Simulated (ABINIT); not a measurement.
# Quasiparticle gap of BaZrSe3 (P1) in ABINIT

Wanted: ground state, empty states, screening and self-energy for BaZrSe3 (P1).

Method: PBEsol and many-body steps on it, plane waves, in ABINIT 10.8.3.

Report form: the programs' logs are mostly left out.

## Step 1: Set-up

The structure is triclinic, space group P1 (No. 1). Conventional cell: a = 5.287 Å, b = 5.296 Å, c = 5.309 Å, α = 89.89°, β = 89.91°, γ = 89.96°. Ba has 12 Se at 3.63 to 3.88 Å nearest. Nearest to Zr lie 6 Se at 2.57 to 2.75 Å. Se has 2 Zr at 2.61 to 2.70 Å and 4 Ba at 3.69 to 3.80 Å nearest. Nearest to Se lie 2 Zr at 2.62 to 2.69 Å and 4 Ba at 3.63 to 3.88 Å. Se has 2 Zr at 2.57 to 2.75 Å and 4 Ba at 3.71 to 3.77 Å nearest. Farther neighbours and most contacts between anions are not listed.

The cell and positions are those that the Materials Project relaxed with its own functionals (PBE, PBE+U or r2SCAN), kept fixed. Spin-orbit coupling is left out unless a step names it.

## Step 2: Ground state

This step: ABINIT 10.8.3; DFT, PBEsol, plane waves, norm-conserving pseudopotentials.

The ground-state density comes first.

Contents of run.abi:

```
acell 3*1.0 Angstrom
rprim 
  5.287383000000 -0.000000000000 -0.000000000000
  0.003576000000 5.296392000000 -0.000000000000
  0.007950000000 0.010054000000 5.309462000000
ntypat 3
znucl 56 40 34
natom 5
typat 1 2 3 3 3
xred 
  0.998643000000 0.998478000000 0.998673000000
  0.476578000000 0.490069000000 0.476727000000
  0.488317000000 0.998506000000 0.502693000000
  0.983845000000 0.511636000000 0.518540000000
  0.492614000000 0.501310000000 0.993370000000
pp_dirpath "pseudos"
pseudos "Ba.upf, Zr.upf, Se.upf"
ecut 48
ngkpt 4 4 4
nshiftk 1
shiftk 0 0 0
kptopt 1
chksymbreak 0
nband 53
occopt 1
tolvrs 1e-10
nstep 60
prtwf 0
optforces 0
optstress 0
indata_prefix "in"
outdata_prefix "out"
tmpdata_prefix "tmp"
```

Launch:

```console
$ OMP_NUM_THREADS=1 mpirun -n 8 abinit run.abi > log
```

Wall time 6.4 min (8 MPI ranks of Intel Xeon Platinum 8488C (Sapphire Rapids), shared host); peak memory 1.5 GiB.

Numbers from this step:

| Property | Result |
| --- | --- |
| total energy | -29748.8748 eV |
| gap | 0.1584 eV |
| k of the valence top | 0.5, 0.5, 0.5 |
| k of the conduction bottom | 0, 0, 0 |
| least direct gap | 0.6966 eV |

The gap is indirect, with the least direct gap 0.54 eV higher.

## Step 3: Bands along the symmetry lines

The cheap functional maps the bands first; the places of the edges decide which points the dearer methods must see.

Contents of run.abi:

```
acell 3*1.0 Angstrom
rprim 
  5.287383000000 -0.000000000000 -0.000000000000
  0.003576000000 5.296392000000 -0.000000000000
  0.007950000000 0.010054000000 5.309462000000
ntypat 3
znucl 56 40 34
natom 5
typat 1 2 3 3 3
xred 
  0.998643000000 0.998478000000 0.998673000000
  0.476578000000 0.490069000000 0.476727000000
  0.488317000000 0.998506000000 0.502693000000
  0.983845000000 0.511636000000 0.518540000000
  0.492614000000 0.501310000000 0.993370000000
pp_dirpath "pseudos"
pseudos "Ba.upf, Zr.upf, Se.upf"
ecut 48
iscf -2
irdden 1
kptopt 0
nkpt 60
kpt 
  0.00000000 0.00000000 0.00000000
  0.00000000 -0.06250000 0.00000000
  0.00000000 -0.12500000 0.00000000
  0.00000000 -0.18750000 0.00000000
  0.00000000 -0.25000000 0.00000000
  0.00000000 -0.31250000 0.00000000
  0.00000000 -0.37500000 0.00000000
  0.00000000 -0.43750000 0.00000000
  0.00000000 -0.50000000 0.00000000
  -0.50000000 0.00000000 0.00000000
  -0.43750000 0.00000000 0.00000000
  -0.37500000 0.00000000 0.00000000
  -0.31250000 0.00000000 0.00000000
  -0.25000000 0.00000000 0.00000000
  -0.18750000 0.00000000 0.00000000
  -0.12500000 0.00000000 0.00000000
  -0.06250000 0.00000000 0.00000000
  0.00000000 0.00000000 0.00000000
  0.00000000 0.00000000 -0.06250000
  0.00000000 0.00000000 -0.12500000
  0.00000000 0.00000000 -0.18750000
  0.00000000 0.00000000 -0.25000000
  0.00000000 0.00000000 -0.31250000
  0.00000000 0.00000000 -0.37500000
  0.00000000 0.00000000 -0.43750000
  0.00000000 0.00000000 -0.50000000
  -0.50000000 -0.50000000 -0.50000000
  -0.43750000 -0.43750000 -0.43750000
  -0.37500000 -0.37500000 -0.37500000
  -0.31250000 -0.31250000 -0.31250000
  -0.25000000 -0.25000000 -0.25000000
  -0.18750000 -0.18750000 -0.18750000
  -0.12500000 -0.12500000 -0.12500000
  -0.06250000 -0.06250000 -0.06250000
  0.00000000 0.00000000 0.00000000
  -0.06250000 0.00000000 -0.06250000
  -0.12500000 0.00000000 -0.12500000
  -0.18750000 0.00000000 -0.18750000
  -0.25000000 0.00000000 -0.25000000
  -0.31250000 0.00000000 -0.31250000
  -0.37500000 0.00000000 -0.37500000
  -0.43750000 0.00000000 -0.43750000
  -0.50000000 -0.00000000 -0.50000000
  0.00000000 -0.50000000 -0.50000000
  0.00000000 -0.43750000 -0.43750000
  0.00000000 -0.37500000 -0.37500000
  0.00000000 -0.31250000 -0.31250000
  0.00000000 -0.25000000 -0.25000000
  0.00000000 -0.18750000 -0.18750000
  0.00000000 -0.12500000 -0.12500000
  0.00000000 -0.06250000 -0.06250000
  0.00000000 0.00000000 0.00000000
  -0.06250000 -0.06250000 0.00000000
  -0.12500000 -0.12500000 0.00000000
  -0.18750000 -0.18750000 0.00000000
  -0.25000000 -0.25000000 0.00000000
  -0.31250000 -0.31250000 0.00000000
  -0.37500000 -0.37500000 0.00000000
  -0.43750000 -0.43750000 0.00000000
  -0.50000000 -0.50000000 -0.00000000
istwfk *1
nband 54
nbdbuf 2
tolwfr 1e-08
nstep 40
prtwf 0
prtvol 0
indata_prefix "in"
outdata_prefix "out"
tmpdata_prefix "tmp"
```

Elapsed: 5.6 min, on 8 MPI ranks; peak memory 1.6 GiB; 44 min of CPU time.

This step gave:

| Quantity | Value |
| --- | --- |
| gap | 0.1584 eV |
| k of the valence top | -0.5, -0.5, -0.5 |
| k of the conduction bottom | 0, 0, 0 |
| least direct gap | 0.6966 eV |

The gap is 0.158 eV, as in the run before at this level.

Electronic bands along the path, in eV, zero at the top of the highest filled band:

| point | band 44 | band 45 | band 46 | band 47 | band 48 | band 49 | band 50 | band 51 |
| --- | --- | --- | --- | --- | --- | --- | --- | --- |
| Γ | -1.26 | -0.79 | -0.61 | -0.54 | 0.16 | 0.29 | 0.54 | 1.85 |
| halfway | -1.77 | -1.65 | -1.01 | -0.80 | 0.50 | 1.29 | 1.37 | 2.16 |
| X | -2.45 | -1.96 | -1.12 | -0.91 | 0.58 | 2.19 | 2.25 | 2.29 |
| jump to Y | -2.41 | -1.99 | -1.04 | -0.90 | 0.43 | 2.09 | 2.13 | 2.30 |
| halfway | -1.72 | -1.65 | -0.91 | -0.79 | 0.35 | 1.20 | 1.35 | 2.09 |
| Γ | -1.26 | -0.79 | -0.61 | -0.54 | 0.16 | 0.29 | 0.54 | 1.85 |
| halfway | -1.79 | -1.68 | -0.84 | -0.76 | 0.29 | 1.35 | 1.43 | 2.13 |
| Z | -2.40 | -1.99 | -0.93 | -0.85 | 0.37 | 2.17 | 2.27 | 2.32 |
| jump to R | -3.58 | -0.04 | -0.03 | 0.00 | 2.34 | 2.53 | 2.61 | 3.01 |
| halfway | -2.82 | -1.06 | -1.04 | -0.71 | 1.39 | 1.51 | 1.55 | 3.20 |
| Γ | -1.26 | -0.79 | -0.61 | -0.54 | 0.16 | 0.29 | 0.54 | 1.85 |
| halfway | -1.83 | -1.51 | -1.39 | -0.89 | 1.21 | 1.34 | 1.43 | 2.47 |
| T | -2.16 | -1.87 | -1.85 | -0.14 | 2.13 | 2.20 | 2.20 | 2.56 |
| jump to U | -2.03 | -1.89 | -1.83 | -0.16 | 2.18 | 2.21 | 2.24 | 2.66 |
| halfway | -1.87 | -1.50 | -1.40 | -0.89 | 1.31 | 1.36 | 1.45 | 2.54 |
| Γ | -1.26 | -0.79 | -0.61 | -0.54 | 0.16 | 0.29 | 0.54 | 1.85 |
| halfway | -1.90 | -1.53 | -1.33 | -0.86 | 1.15 | 1.38 | 1.39 | 2.47 |
| V | -2.18 | -1.90 | -1.88 | -0.12 | 2.13 | 2.18 | 2.23 | 2.47 |

## Step 4: Empty states on the mesh, 2×2×2 mesh, 538 bands

The sums over transitions need many empty states on a uniform mesh; this step solves for them.

Contents of run.abi:

```
acell 3*1.0 Angstrom
rprim 
  5.287383000000 -0.000000000000 -0.000000000000
  0.003576000000 5.296392000000 -0.000000000000
  0.007950000000 0.010054000000 5.309462000000
ntypat 3
znucl 56 40 34
natom 5
typat 1 2 3 3 3
xred 
  0.998643000000 0.998478000000 0.998673000000
  0.476578000000 0.490069000000 0.476727000000
  0.488317000000 0.998506000000 0.502693000000
  0.983845000000 0.511636000000 0.518540000000
  0.492614000000 0.501310000000 0.993370000000
pp_dirpath "pseudos"
pseudos "Ba.upf, Zr.upf, Se.upf"
ecut 48
ngkpt 2 2 2
nshiftk 1
shiftk 0 0 0
kptopt 1
chksymbreak 0
iscf -2
irdden 1
istwfk *1
nband 538
nbdbuf 48
tolwfr 1e-09
nstep 60
prtvol 0
indata_prefix "in"
outdata_prefix "out"
tmpdata_prefix "tmp"
```

The job ended after 23 min (8 MPI ranks; peak memory 2 GiB; 3.1 h of CPU time).

Numbers from this step:

```yaml
gap: 0.1584 eV
k_of_the_valence_top: 0.5, 0.5, 0.5
k_of_the_conduction_bottom: 0, 0, 0
least_direct_gap: 0.6966 eV
k_points_computed: 8
lowest_point_of_the_top_converged_band_above_the_valence_top: 109.2924 eV
```

On this mesh the gap is 0.158 eV.

## Step 5: Screening, 2×2×2 mesh, 228 bands, screening to 141.5 eV

The RPA dielectric matrix is built and inverted for each q.

This step: RPA screening on PBEsol, plane waves, norm-conserving pseudopotentials.

run.abi: that of step 4 with these lines changed.

```diff
@@ -23,10 +23,11 @@
 chksymbreak 0
-iscf -2
-irdden 1
 istwfk *1
-nband 538
-nbdbuf 48
-tolwfr 1e-09
-nstep 60
-prtvol 0
+occopt 1
+irdwfk 1
+optdriver 3
+nband 228
+ecuteps 5.2
+inclvkb 2
+awtr 1
+symchi 1
 indata_prefix "in"
```

It took 8.3 min on 8 MPI ranks; peak memory 8.3 GiB; 66 min of CPU time.

Numbers from this step:

```yaml
eps_infinity_with_local_fields_on_this_mesh_along_the_program_s_q_direction: 24.46
the_same_without_local_fields: 31.15
plasma_frequency: 29.52 eV
plane_waves_in_the_screening_matrix: 587
```

Local fields lower ε∞ by 21 %. On a Γ-centred mesh this coarse the value itself is usually too large, while a short band sum pulls it down.

## Step 6: Self-energy, 2×2×2 mesh, 228 bands, screening to 141.5 eV

The self-energy is evaluated for the states that the input lists, and the levels follow from it, in one-shot runs by the linearised quasiparticle equation.

This step: G0W0 on PBEsol, plane waves, norm-conserving pseudopotentials.

run.abi: that of step 5 with these lines changed.

```diff
@@ -26,8 +26,17 @@
 irdwfk 1
-optdriver 3
+optdriver 4
 nband 228
+gwcalctyp 0
+ecutsigx 48
+symsigma 1
+nkptgw 2
+kptgw 
+  0.5000000000 0.5000000000 0.5000000000
+  0.0000000000 0.0000000000 0.0000000000
+bdgw 
+  46 49
+  46 49
 ecuteps 5.2
-inclvkb 2
-awtr 1
-symchi 1
+irdscr 1
+ppmodel 1
 indata_prefix "in"
```

The job ended after 63 s (8 MPI ranks; peak memory 5.2 GiB; 8.3 min of CPU time).

Numbers from this step:

```
G0W0 gap on the points computed              : 0.7990 eV
starting gap on the mesh                     : 0.1584 eV
k of the valence top                         : 0.5, 0.5, 0.5
k of the conduction bottom                   : 0, 0, 0
Z at the valence top                         : 0.784
Z at the conduction bottom                   : 0.787
least direct G0W0 gap on the computed points : 1.358 eV
```

The gap on the mesh goes from 0.16 eV to 0.80 eV, a correction of +0.64 eV.

Limits: finite bands, cutoff and mesh; model gap, bands may invert with spin-orbit coupling; no spin-orbit coupling; coarse k mesh. v1 is the top filled band, c1 the lowest empty one. The levels before and after the correction (eV, zero at the valence-band top of each column):

```
           conduction bottom  valence top
Kohn-Sham               0.16         0.00
     G0W0               0.80         0.00
```

|  | level | energy (eV) |
| --- | --- | --- |
| Kohn-Sham | (0.5 0.5 0.5) v2 | -0.033 |
| Kohn-Sham | (0.5 0.5 0.5) v1 | 0.000 |
| Kohn-Sham | (0.5 0.5 0.5) c1 | 2.343 |
| Kohn-Sham | (0.5 0.5 0.5) c2 | 2.534 |
| Kohn-Sham | Γ v2 | -0.607 |
| Kohn-Sham | Γ v1 | -0.538 |
| Kohn-Sham | Γ c1 | 0.158 |
| Kohn-Sham | Γ c2 | 0.288 |
| G0W0 | (0.5 0.5 0.5) v2 | -0.037 |
| G0W0 | (0.5 0.5 0.5) v1 | 0.000 |
| G0W0 | (0.5 0.5 0.5) c1 | 3.051 |
| G0W0 | (0.5 0.5 0.5) c2 | 3.319 |
| G0W0 | Γ v2 | -0.608 |
| G0W0 | Γ v1 | -0.559 |
| G0W0 | Γ c1 | 0.799 |
| G0W0 | Γ c2 | 0.909 |

## Step 7: Where the time went

Times are wall times on 8 MPI ranks of Intel Xeon Platinum 8488C (Sapphire Rapids), shared host, good to a factor of about two.

```
                          step     time  share  memory (GiB)
                  ground state  6.4 min   14 %           1.5
bands along the symmetry lines  5.6 min   13 %           1.6
      empty states on the mesh   23 min   52 %           2.0
                     screening  8.3 min   19 %           8.3
                   self-energy     63 s    2 %           5.2
```

## Step 8: Outcome

| Property | Result |
| --- | --- |
| PBEsol gap | 0.16 eV, indirect |
| G0W0 gap on the mesh | 0.80 eV |
| GW settings | 2×2×2 mesh, 228 bands, screening to 141.5 eV, Godby-Needs plasmon pole |
| known limits | not at the basis limit; no spin-orbit coupling; coarse k mesh |

What this shows: G0W0 moves the gap on the mesh from 0.16 eV to 0.80 eV (+0.64 eV), with Z of 0.78 and 0.79 at the edges. Local fields lower the RPA ε∞ on this mesh from 31.15 to 24.46; a Γ-centred mesh this coarse tends to raise both, most where the direct gap is narrow, while a short band sum lowers them. Only 2 of the mesh's irreducible points were corrected, so a valley elsewhere could overtake. The dearest step here is «empty states on the mesh». Bands and cutoff are finite, so the gap is not at the basis limit. The miss can reach some tenths of an eV and take either sign; the mesh is an error of its own. In the G0W0 run levels were corrected at 2 k points alone, so a gap called «on the mesh» is the least over those, and an edge elsewhere would be missed. The 2×2×2 mesh is coarse for this cell, which bears on the long-range parts of exchange and screening. The many-body steps are scalar-relativistic: spin-orbit coupling is not in them.

[Paths, hosts, dates, memory and timing lines, banners, echoed tables and standing remarks are left out of the program output.]

[Logs are printed without paths, hosts, clocks, repeated set-up lines and the standing remarks that a program may print on its own settings, such as how far it seeks lower states.]

[Runs of the session that timed out or met a known fault of the program may be left out.]

[Hosts, paths, dates, database ids (printed as entryN), source tags and the programs' standing remarks are cut or masked in the printed files.]

[G0W0 gaps are taken among the corrected bands and points alone; a level outside them can change the order at an edge.]

[Where the unnamed code stands beside ABINIT at settings called matched, ABINIT's density can come from a denser mesh and the files from another edition; pairs whose starting gaps differed by over 0.03 eV were left out, so agreement reads better than it is.]
